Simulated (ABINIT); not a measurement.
Two runs on CsBH4 (F-43m).

Symmetry: F-43m, No. 216, cubic system. The conventional cell has a = 7.332 Å, b = 7.332 Å, c = 7.332 Å, α = 90.00°, β = 90.00°, γ = 90.00°. Nearest to Cs lie 12 H at 3.12 Å and 6 B at 3.67 Å. Nearest to B lie 4 H at 1.23 Å and 6 Cs at 3.67 Å. Nearest to H lie 1 B at 1.23 Å and 3 H at 2.00 Å and 3 Cs at 3.12 Å. Farther neighbours are not listed.

```
Cs B H
1.0
     0.00000    3.66599    3.66599
     3.66599    0.00000    3.66599
     3.66599    3.66599    0.00000
Cs B H
1 1 4
Direct
  0.00000 0.00000 0.00000
  0.50000 0.50000 0.50000
  0.59662 0.59662 0.59662
  0.21014 0.59662 0.59662
  0.59662 0.59662 0.21014
  0.59662 0.21014 0.59662
```

The cell and positions are those that the Materials Project relaxed with its own functionals (PBE, PBE+U or r2SCAN), kept fixed. Spin-orbit coupling is left out unless a run names it.

The first (ABINIT, G0W0 on LDA, norm-conserving files, 2×2×2 mesh, 48 bands, screening to 87.1 eV, Godby-Needs plasmon pole) moved the gap on the mesh from 5.30 eV to 7.94 eV.

Q: What gap does the second give (ABINIT, QSGW on LDA, norm-conserving files, 2×2×2 mesh, 48 bands, screening to 87.1 eV, Godby-Needs plasmon pole, carried to self-consistency)?

8.92 eV, that is +0.98 eV from the first. Updating levels and orbitals weakens the screening, and without vertex terms the gap overshoots.

The 2×2×2 mesh is coarse for this cell, which bears on the long-range parts of exchange and screening.

In the updated screening the q = 0 part is built from Kohn-Sham bands under a rigid shift, the other q from the quasiparticle levels.

Measured cost of this study's runs, whether or not they are used above (ABINIT, LDA, CsBH4, 6 atoms, cutoff 34 Ha), all on 4 MPI ranks of Arm Neoverse V1, shared host:

| run | k-mesh | bands | screening cutoff | frequencies | runs | wall time |
| --- | --- | --- | --- | --- | --- | --- |
| SCF | 6×6×6 | – | – | – | 1 | 23 s |
| states at fixed density | 2×2×2 | 52 | – | – | 1 | 15 s |
| screening | 2×2×2 | 48 | 3.2 Ha | plasmon pole | 1 | 4.5 s |
| G0W0 self-energy | 2×2×2 | 48 | 3.2 Ha | plasmon pole | 1 | 4.2 s |
| QSGW self-energy, one cycle | 2×2×2 | 48 | 3.2 Ha | plasmon pole | 5 | 9.4 to 9.6 s each |
| screening, one cycle | 2×2×2 | 48 | 3.2 Ha | plasmon pole | 7 | 3.5 to 4.1 s each |

Each time is that of one step. Some steps read the files of earlier runs, which need not all be listed here.

[Paths, hosts, dates, memory and timing lines, banners, echoed tables and standing remarks are left out of the program output.]

[Logs are printed without paths, hosts, clocks, repeated set-up lines and the standing remarks that a program may print on its own settings, such as how far it seeks lower states.]

[Runs of the session that timed out or met a known fault of the program may be left out.]

[Hosts, paths, dates, database ids (printed as entryN), source tags and the programs' standing remarks are cut or masked in the printed files.]

[G0W0 gaps are taken among the corrected bands and points alone; a level outside them can change the order at an edge.]

[Where the unnamed code stands beside ABINIT at settings called matched, ABINIT's density can come from a denser mesh and the files from another edition; pairs whose starting gaps differed by over 0.03 eV were left out, so agreement reads better than it is.]
